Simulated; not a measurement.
# Charge state −1 of Y_Mg in MgO (Fm-3m)

Aim: the structure, spin and electronic states of Y_Mg in MgO (Fm-3m) with charge −1. The model is a cell of 54 host atoms with 1 Mg taken out and 1 Y put in.

Program: an electronic-structure code. Level of theory: plane-wave PAW DFT, r2SCAN; relaxation and single points of a defect supercell at fixed charge in a uniform background. Results are calculated unless marked as measured.

### Step 1. The starting structure

The cell holds 54 atoms: 26 Mg, 27 O and 1 Y. Cell: a = 8.925 Å, b = 8.925 Å, c = 8.925 Å, α = 60.0°, β = 60.0°, γ = 60.0°. It derives from MgO (space group Fm-3m). Nearest the centre at fractional (0.667, 0.667, 0.333): Y51 at 0.00 Å, O28 at 2.10 Å, O44 at 2.10 Å, O32 at 2.10 Å, O34 at 2.10 Å, O46 at 2.10 Å, O50 at 2.10 Å, Mg9 at 2.98 Å. The cell carries charge −1.

Screening for the image-charge correction: ε∞ = 3.24, ε0 = 10.37, from a response run on this crystal (DFPT, PBEsol) at that run's own cell.

The cell's shortest repeat is 8.9 Å.

### Step 2. Relaxation, r2SCAN

Each atom starts 0.05 Å or so off its site in a random direction: a symmetric start keeps its symmetry, and would miss off-centre moves and Jahn–Teller distortions. Forces are taken at one point at (¼, ¼, ¼). The cell holds 1 electron more than the neutral one, with a uniform background that keeps it neutral on the whole.

qm1.relax/input.yaml

```yaml
crystal:
  lattice:
    - [0.0, 6.31124291, 6.31124291]
    - [6.31124291, 0.0, 6.31124291]
    - [6.31124291, 6.31124291, 0.0]
  atoms:
    - { symbol: Mg, position: [0.0, 0.0, 0.0] }
    - { symbol: O, position: [0.16666667, 0.16666667, 0.16666667] }
    - { symbol: Mg, position: [0.0, 0.0, 0.33333333] }
    - { symbol: O, position: [0.16666667, 0.16666667, 0.5] }
    - { symbol: Mg, position: [0.0, 0.0, 0.66666667] }
    - { symbol: O, position: [0.16666667, 0.16666667, 0.83333333] }
    - { symbol: Mg, position: [0.0, 0.33333333, 0.0] }
    - { symbol: O, position: [0.16666667, 0.5, 0.16666667] }
    - { symbol: Mg, position: [0.0, 0.33333333, 0.33333333] }
    - { symbol: O, position: [0.16666667, 0.5, 0.5] }
    - { symbol: Mg, position: [0.0, 0.33333333, 0.66666667] }
    - { symbol: O, position: [0.16666667, 0.5, 0.83333333] }
    - { symbol: Mg, position: [0.0, 0.66666667, 0.0] }
    - { symbol: O, position: [0.16666667, 0.83333333, 0.16666667] }
    - { symbol: Mg, position: [0.0, 0.66666667, 0.33333333] }
    - { symbol: O, position: [0.16666667, 0.83333333, 0.5] }
    - { symbol: Mg, position: [0.0, 0.66666667, 0.66666667] }
    - { symbol: O, position: [0.16666667, 0.83333333, 0.83333333] }
    - { symbol: Mg, position: [0.33333333, 0.0, 0.0] }
    - { symbol: O, position: [0.5, 0.16666667, 0.16666667] }
    - { symbol: Mg, position: [0.33333333, 0.0, 0.33333333] }
    - { symbol: O, position: [0.5, 0.16666667, 0.5] }
    - { symbol: Mg, position: [0.33333333, 0.0, 0.66666667] }
    - { symbol: O, position: [0.5, 0.16666667, 0.83333333] }
    - { symbol: Mg, position: [0.33333333, 0.33333333, 0.0] }
    - { symbol: O, position: [0.5, 0.5, 0.16666667] }
    - { symbol: Mg, position: [0.33333333, 0.33333333, 0.33333333] }
    - { symbol: O, position: [0.5, 0.5, 0.5] }
    - { symbol: Mg, position: [0.33333333, 0.33333333, 0.66666667] }
    - { symbol: O, position: [0.5, 0.5, 0.83333333] }
    - { symbol: Mg, position: [0.33333333, 0.66666667, 0.0] }
    - { symbol: O, position: [0.5, 0.83333333, 0.16666667] }
    - { symbol: Mg, position: [0.33333333, 0.66666667, 0.33333333] }
    - { symbol: O, position: [0.5, 0.83333333, 0.5] }
    - { symbol: Mg, position: [0.33333333, 0.66666667, 0.66666667] }
    - { symbol: O, position: [0.5, 0.83333333, 0.83333333] }
    - { symbol: Mg, position: [0.66666667, 0.0, 0.0] }
    - { symbol: O, position: [0.83333333, 0.16666667, 0.16666667] }
    - { symbol: Mg, position: [0.66666667, 0.0, 0.33333333] }
    - { symbol: O, position: [0.83333333, 0.16666667, 0.5] }
    - { symbol: Mg, position: [0.66666667, 0.0, 0.66666667] }
    - { symbol: O, position: [0.83333333, 0.16666667, 0.83333333] }
    - { symbol: Mg, position: [0.66666667, 0.33333333, 0.0] }
    - { symbol: O, position: [0.83333333, 0.5, 0.16666667] }
    - { symbol: Mg, position: [0.66666667, 0.33333333, 0.33333333] }
    - { symbol: O, position: [0.83333333, 0.5, 0.5] }
    - { symbol: Mg, position: [0.66666667, 0.33333333, 0.66666667] }
    - { symbol: O, position: [0.83333333, 0.5, 0.83333333] }
    - { symbol: Mg, position: [0.66666667, 0.66666667, 0.0] }
    - { symbol: O, position: [0.83333333, 0.83333333, 0.16666667] }
    - { symbol: "Y", position: [0.66666667, 0.66666667, 0.33333333] }
    - { symbol: O, position: [0.83333333, 0.83333333, 0.5] }
    - { symbol: Mg, position: [0.66666667, 0.66666667, 0.66666667] }
    - { symbol: O, position: [0.83333333, 0.83333333, 0.83333333] }
  host:
    repeats: [3, 3, 3]
    atoms:
      - { symbol: Mg, position: [0.0, 0.0, 0.0] }
      - { symbol: O, position: [0.5, 0.5, 0.5] }
total_charge: -1
basis:
  ecutwfc: 500
  xc_grid: 2
hamiltonian:
  xc: r2scan
  pseudopotentials: { kind: paw, paw: { folder: soft_1 } }
kpoints:
  mp_grid: { grid: [1, 1, 1], shift: [0.25, 0.25, 0.25] }
scf:
  occupations: { method: fixed }
  max_iter: 100
output:
  forces: true
  charged_corrections:
    epsilon: 3.24
    static_epsilon: 10.37
    defect_position: [0.666667, 0.666667, 0.333333]
relax:
  f_tol: 0.02
  max_steps: 80
  random_displacement: { amplitude: 0.05, seed: 940 }
checkpoint:
  write: "../qm1.relax.run"
  compress: false
  write_wavefunctions: true
  write_every: 100000
```

Started as:

```console
dft run input.yaml --threads 4 --pin off --max-ram 7536MiB --backend cpu --events-out ev --progress --plain --runs-dir out
```

Numbers of over 12 decimals in the logs are rounded to 6 here.

The log of the run:

```text
[... repeated set-up lines and file paths are left out, and long positions are rounded to six places ...]
Engine: dft, aarch64-unknown-linux-gnu
Pseudopotentials: kind: paw
Pseudopotential: Mg, paw, valence charge 10, recommended cutoff 500 eV (meta_gga), soft_1/Mg.paw
Pseudopotential: O, paw, valence charge 6, recommended cutoff 500 eV (meta_gga), soft_1/O.paw
Pseudopotential: Y, paw, valence charge 11, recommended cutoff 500 eV (meta_gga), soft_1/Y.paw
Functional definition: r2SCAN
  parameter k0 = 0.174
  parameter k1 = 0.065
  parameter a1 = 4.9479
  exchange = r2scan_x(k0 = k0, k1 = k1, a1 = a1)
  correlation = r2scan_c
Crystal: 54 atoms, lattice volume = 502.776 Å³
Basis set: ecut = 500 eV, 12675 PW (Γ), exchange–correlation on 144×144×144 points (8 copies of the dense FFT grid, shifted against one another)
Bands: 271, of which v1, the nominal top of the filled ones, is band 217 counted from 1 (216 counted from 0)
Symmetry: 1 space group operations
k-points: 1
Non-local potential: Mg, projectors of the file, l = 0: 3, l = 1: 2, l = 2: 1
Non-local potential: O, projectors of the file, l = 0: 2, l = 1: 2, l = 2: 1
Non-local potential: Y, projectors of the file, l = 0: 3, l = 1: 2, l = 2: 2, l = 3: 1
PAW form: soft (Blöchl's): semilocal exchange-correlation on the pseudo side does not see the compensation charge
PAW frozen core: Mg, regenerated for the run's functional (the file was generated under x = pbe(κ = 0.804, μ = 0.219515), c = pbe(β = 0.066725))
PAW frozen core: O, regenerated for the run's functional (the file was generated under x = pbe(κ = 0.804, μ = 0.219515), c = pbe(β = 0.066725))
PAW frozen core: Y, regenerated for the run's functional (the file was generated under x = pbe(κ = 0.804, μ = 0.219515), c = pbe(β = 0.066725))
PAW one-centre angular grid: Mg, 302 points (default); XC on 224 Gauss nodes
PAW one-centre angular grid: O, 302 points (default); XC on 160 Gauss nodes
PAW one-centre angular grid: Y, 590 points (default); XC on 160 Gauss nodes
Initial density: superposition of atomic densities (chi_scale 0.1, normalization cell, long waves kept (reshape's long-wave potential 0.05 eV rms))
Initial wavefunctions: pseudopotential atomic-orbital guess
Functional: x = r2scan, c = r2scan; τ floored in thin density (d = 2e-4 eV/Å³)
SCF iter   1: F=—  HF=-69358.007758 eV  |F-HF|=—  |Δ(HF+E_count)|=         —  Δρ=7.25e-2  dr2=1.53e1  dr2_τ=2.14e0  ethr=3.10e-3  ⟨swp⟩=5.0  Hψ=836  notcnv=0  defer=51
preconditioner: auto → Resta (q_TF=auto, 2.662 Å⁻¹)  ε∞=3.1  [insulator: Δε(μ)=0.505 eV  Ē_g=16.727 eV  n_scr=168 (ndim 8)  ℏωp=24.5 eV  f_vac=0.000  ε∞_Penn≈3.1]
SCF iter   2: F=—  HF=-69364.809955 eV  |F-HF|=—  |Δ(HF+E_count)|=    6.80e0  Δρ=3.72e-2  dr2=4.51e0  dr2_τ=2.29e-1  ethr=3.10e-3  ⟨swp⟩=3.0  Hψ=487  notcnv=0  defer=51
SCF iter   3: F=—  HF=-69368.044461 eV  |F-HF|=—  |Δ(HF+E_count)|=    3.23e0  Δρ=1.01e-2  dr2=2.43e-1  dr2_τ=4.41e-2  ethr=1.04e-3  ⟨swp⟩=4.0  Hψ=443  notcnv=0  defer=52
SCF iter   4: F=—  HF=-69368.208603 eV  |F-HF|=—  |Δ(HF+E_count)|=   1.64e-1  Δρ=3.10e-3  dr2=4.34e-2  dr2_τ=5.63e-3  ethr=5.59e-5  ⟨swp⟩=3.0  Hψ=377  notcnv=0  defer=52
SCF iter   5: F=—  HF=-69368.208769 eV  |F-HF|=—  |Δ(HF+E_count)|=   1.66e-4  Δρ=7.14e-4  dr2=1.26e-3  dr2_τ=1.24e-4  ethr=1.00e-5  ⟨swp⟩=2.0  Hψ=332  notcnv=0  defer=52
SCF iter   6: F=—  HF=-69368.211753 eV  |F-HF|=—  |Δ(HF+E_count)|=   2.98e-3  Δρ=1.92e-4  dr2=1.22e-4  dr2_τ=1.60e-5  ethr=2.90e-7  ⟨swp⟩=2.0  Hψ=335  notcnv=0  defer=52
SCF iter   7: F=-69368.211770 eV  HF=-69368.211768 eV  |F-HF|=2.23e-6  |Δ(HF+E_count)|=   1.46e-5  Δρ=5.44e-5  dr2=9.08e-6  dr2_τ=1.19e-6  ethr=2.30e-9  ⟨swp⟩=3.0  Hψ=894  notcnv=0
SCF 1 converged in 7 iterations: F = -69368.211770 eV  dr2 = 9.08e-6
  greatest PAW one-centre occupation: 1.000 electrons in one spin orbital (limit 2), on the Mg atom at site 46 (counted from 0), in its partial waves of l = 0
relax step   1: F+E_penalty+E_count = -69368.21176974 eV  Δ(F+E_penalty+E_count) = +0.000e0 eV  max|allowed force component| = 2.447e0 eV/Å  Δτ_max = 0.0000 Å  (7 SCF iters, dr2 threshold 1.00e-5 eV, accepted)
[... the SCF cycles and remarks between the steps are left out from here to the last step ...]
relax step   2: F+E_penalty+E_count = -69369.37289806 eV  Δ(F+E_penalty+E_count) = -1.161e0 eV  max|allowed force component| = 6.474e-1 eV/Å  Δτ_max = 0.1017 Å  (6 SCF iters, dr2 threshold 1.00e-4 eV, accepted)
relax step   3: F+E_penalty+E_count = -69369.69704371 eV  Δ(F+E_penalty+E_count) = -3.241e-1 eV  max|allowed force component| = 3.422e-2 eV/Å  Δτ_max = 0.0601 Å  (6 SCF iters, dr2 threshold 2.62e-5 eV, accepted)
relax step   4: F+E_penalty+E_count = -69369.68396411 eV  Δ(F+E_penalty+E_count) = +1.308e-2 eV  max|allowed force component| = 1.278e-1 eV/Å  Δτ_max = 0.0330 Å  (7 SCF iters, rejected (line search))
SCF iter   1: F=—  HF=-69369.698066 eV  |F-HF|=—  |Δ(HF+E_count)|=         —  Δρ=1.41e-3  dr2=5.34e-3  dr2_τ=1.15e-1  ethr=1.30e-5  ⟨swp⟩=5.0  Hψ=490  notcnv=0  defer=51
SCF iter   2: F=—  HF=-69369.696630 eV  |F-HF|=—  |Δ(HF+E_count)|=   1.44e-3  Δρ=7.43e-4  dr2=1.72e-3  dr2_τ=1.78e-4  ethr=1.23e-6  ⟨swp⟩=2.0  Hψ=405  notcnv=0  defer=51
SCF iter   3: F=—  HF=-69369.697015 eV  |F-HF|=—  |Δ(HF+E_count)|=   3.85e-4  Δρ=2.07e-4  dr2=1.33e-4  dr2_τ=3.04e-5  ethr=3.97e-7  ⟨swp⟩=2.0  Hψ=433  notcnv=0  defer=51
SCF iter   4: F=—  HF=-69369.697083 eV  |F-HF|=—  |Δ(HF+E_count)|=   6.86e-5  Δρ=7.17e-5  dr2=1.51e-5  dr2_τ=2.12e-6  ethr=3.07e-8  ⟨swp⟩=2.0  Hψ=331  notcnv=0  defer=50
SCF iter   5: F=—  HF=-69369.697697 eV  |F-HF|=—  |Δ(HF+E_count)|=   6.13e-4  Δρ=3.14e-5  dr2=3.37e-6  dr2_τ=3.82e-7  ethr=3.47e-9  ⟨swp⟩=2.0  Hψ=331  notcnv=0  defer=50
SCF iter   6: F=-69369.697698 eV  HF=-69369.697698 eV  |F-HF|=1.50e-8  |Δ(HF+E_count)|=   1.24e-6  Δρ=4.66e-6  dr2=6.37e-8  dr2_τ=6.81e-9  ethr=2.30e-11  ⟨swp⟩=3.0  Hψ=1042  notcnv=0
SCF 5 converged in 6 iterations: F = -69369.697698 eV  dr2 = 6.37e-8
relax step   5: F+E_penalty+E_count = -69369.69769785 eV  Δ(F+E_penalty+E_count) = -6.541e-4 eV  max|allowed force component| = 7.876e-3 eV/Å  Δτ_max = 0.0068 Å  (6 SCF iters, accepted)
NSCF: frozen V_eff on 1 k-points
the band table was solved once a step of the walk had ended and its energy, with any forces and stress, was formed, with the checks that follow a solve (1121 applications of the Hamiltonian). They found nothing against the state; [...]
iter 1 solved again at ethr=1.46e-11 eV; its pass at ethr=3.10e-3 eV (dr2=6.35e-8 eV) is discarded
SCF iter   1: F=—  HF=-69369.697698 eV  |F-HF|=—  |Δ(HF+E_count)|=         —  Δρ=4.66e-6  dr2=6.37e-8  dr2_τ=6.82e-9  ethr=1.46e-11  ⟨swp⟩=1.0  Hψ=753  notcnv=0
SCF iter   2: F=-69369.697698 eV  HF=-69369.697698 eV  |F-HF|=9.78e-9  |Δ(HF+E_count)|=   2.06e-8  Δρ=2.36e-6  dr2=1.68e-8  dr2_τ=1.83e-9  ethr=1.46e-11  ⟨swp⟩=3.0  Hψ=709  notcnv=0
SCF 6 converged in 2 iterations: F = -69369.697698 eV  dr2 = 1.68e-8
NSCF: frozen V_eff on 1 k-points
the band table was solved once a step of the walk had ended and its energy, with any forces and stress, was formed, with the checks that follow a solve (794 applications of the Hamiltonian). They found nothing against the state; [...]
SCF converged after 2 iterations
Free energy (F): -69369.697698 eV
Harris-Foulkes:  -69369.697698 eV  (|F-HF|=9.78e-9)
Internal energy: -69369.697698 eV  (E = F + TS)
E sigma→0 (E₀):  -69369.697698 eV
Fermi energy:    14.194640 eV
--- Per-component energies (eV) ---
  E_band       = -8048.169343
  E_kinetic    = 6894.377024
  E_local      = -44570.420417  (includes V_loc(G=0)·N_el)
  E_nonlocal   = 6496.693377
  E_hartree    = 14846.033586
  E_xc         = -2834.360990
  E_vxc        = -4062.898555  (∫ρ·V_xc dr)
  E_paw        = -15194.321154  (= ΣΔE_a)
  E_vpaw       = -2754.684832  (= ΣTr[D̂ρ^β])
  E_aug_tail   = 0.007435  (compensation charges beyond the density's cutoff)
  E_vtau       = 256.688906  (kinetic-family band-sum trace: ∫τ·v_τ [+ j·A + Jᵃ·Aᵃ] dr)
  E_ewald      = -35006.008786
  E_core_change = -1.697773  (= ΣΔE_core)
  E_smearing   = -0.000000  (= −TS)
  E_closure    = -0.000000  (closes the sum)
  E_deformation_potential = -18.912815  (in the stress; not in F)
  Σ components = -69369.697698   (vs F -69369.697698, Δ=0.00e0)
--- Forces (eV/Å), atoms counted from 1 ---
  atom   1  Mg     0.00036493     0.00019733     0.00362929
  atom   2  O      0.00038360     0.00061876     0.00043157
  [... 25 atoms left out ...]
  atom  28  O     -0.00241932    -0.00087619     0.00673926
  [... 3 atoms left out ...]
  atom  32  O     -0.00258937     0.00739331    -0.00290433
  [... 1 atom left out ...]
  atom  34  O     -0.00789954     0.00244765     0.00134049
  atom  35  Mg     0.00174725    -0.00052228    -0.00240452
  [... 8 atoms left out ...]
  atom  44  O      0.00574179    -0.00240661    -0.00274055
  [... 1 atom left out ...]
  atom  46  O      0.00052756    -0.00734678     0.00174952
  atom  47  Mg     0.00167308     0.00182097    -0.00272249
  [... 2 atoms left out ...]
  atom  50  O      0.00042930     0.00075361    -0.00703462
  atom  51  Y      0.00151869    -0.00046022    -0.00076618
  [... 1 atom left out ...]
  atom  53  Mg     0.00330031     0.00247907    -0.00209727
  [... 1 atom left out ...]
  max |Σ_I F_I| component: 1.26e-2 eV/Å
--- Charged-cell corrections in eV (Makov–Payne, q = -1.000 e, ε = 10.370) ---
  F (periodic)     = -69369.697698  (uncorrected; the corrections below are reported, never added to it)
  E_corr1          = +0.252188  (monopole, q²α_M/2εL)
  F Makov-Payne    = -69369.445510  (F + E_corr1; no measured alignment; for a localised charge, not one spread in a band: unchecked)
  no potential alignment in this run, which stands beside a crystal: run the host's input off dft write-host-input, and read the two finished runs by dft place-levels (neither reads a slab, a wire or a sheet, whose cell leaves a vacuum)
--- Band table (eV) ---
  k-point 0: bands = ["-66.8563", "-66.8548", "-66.8546", "-66.8538", [... 263 left out ...] "21.5500", "21.5667", "21.5669", "21.6510"]
--- Relaxed structure (5 steps of the walk, 4 accepted, 0 SCFs on fresh bases) ---
  F+E_penalty+E_count = -69369.69769785 eV   max|allowed force component| = 7.876e-3 eV/Å
  atoms:
    - { symbol: Mg, position: [0.001790, 0.001230, -0.001400] }
    - { symbol: O, position: [0.166718, 0.166168, 0.166380] }
    [... 25 atoms left out ...]
    - { symbol: O, position: [0.493595, 0.493088, 0.507752] }
    [... 3 atoms left out ...]
    - { symbol: O, position: [0.493602, 0.840294, 0.160557] }
    [... 1 atom left out ...]
    - { symbol: O, position: [0.492718, 0.839393, 0.506860] }
    - { symbol: Mg, position: [0.326266, 0.666214, 0.674242] }
    [... 8 atoms left out ...]
    - { symbol: O, position: [0.840827, 0.493069, 0.160565] }
    [... 1 atom left out ...]
    - { symbol: O, position: [0.839911, 0.492192, 0.506886] }
    - { symbol: Mg, position: [0.666787, 0.325698, 0.674218] }
    [... 2 atoms left out ...]
    - { symbol: O, position: [0.839917, 0.839383, 0.159703] }
    - { symbol: Y, position: [0.666775, 0.666226, 0.333692] }
    [... 1 atom left out ...]
    - { symbol: Mg, position: [0.666720, 0.666149, 0.674110] }
    [... 1 atom left out ...]
```

Elapsed: 52 s, on 4 threads of Arm Neoverse V2, shared host; peak memory 1.5 GiB.

Step by step:

```tsv
step	energy less that of the first step (eV)	largest force component (eV/Å)
1	0.0000	2.4472
2	-1.1611	0.6474
3	-1.4853	0.0342
4	-1.4722	0.1278
5	-1.4859	0.0079
```

Relaxation step 4 was tried and not accepted.

The atoms that moved most (Å, from the sites as typed, ahead of the random displacement, the mean shift of all atoms taken out):

```tsv
atom	dx	dy	dz	length
O32	0.006	-0.082	0.006	0.082
O50	-0.005	-0.005	0.082	0.082
O34	0.082	-0.006	-0.005	0.082
O44	-0.082	0.006	0.006	0.082
O46	-0.005	0.082	-0.006	0.082
O28	0.006	0.005	-0.082	0.082
Mg37	0.000	-0.046	0.045	0.064
Mg21	0.045	-0.046	0.000	0.064
```

The largest force component ends at 0.0079 eV/Å, within the tolerance of 0.02 eV/Å. The energy fell by 1.49 eV, counted from the randomly displaced start.

Neighbours of Y51 at the end:

```tsv
atom	distance (Å)
O44	2.185
O50	2.186
O32	2.186
O28	2.186
O46	2.186
O34	2.186
Mg39	3.038
Mg53	3.038
Mg49	3.038
Mg45	3.038
Mg15	3.038
Mg33	3.038
Mg13	3.039
Mg37	3.039
Mg47	3.039
Mg9	3.039
```

(Part 1 of 2 ends here.)

[Logs are printed without paths, hosts, clocks, repeated set-up lines and the standing remarks that a program may print on its own settings, such as how far it seeks lower states.]

[Hosts, paths, dates, database ids (printed as entryN), source tags and the programs' standing remarks are cut or masked in the printed files.]

[A defect's name tells the site on which it was built; relaxed atoms can leave that site.]

[For some hosts the program warned that the k-mesh of the response run may be too coarse for force constants and the static dielectric constant; such warnings are not shown here.]
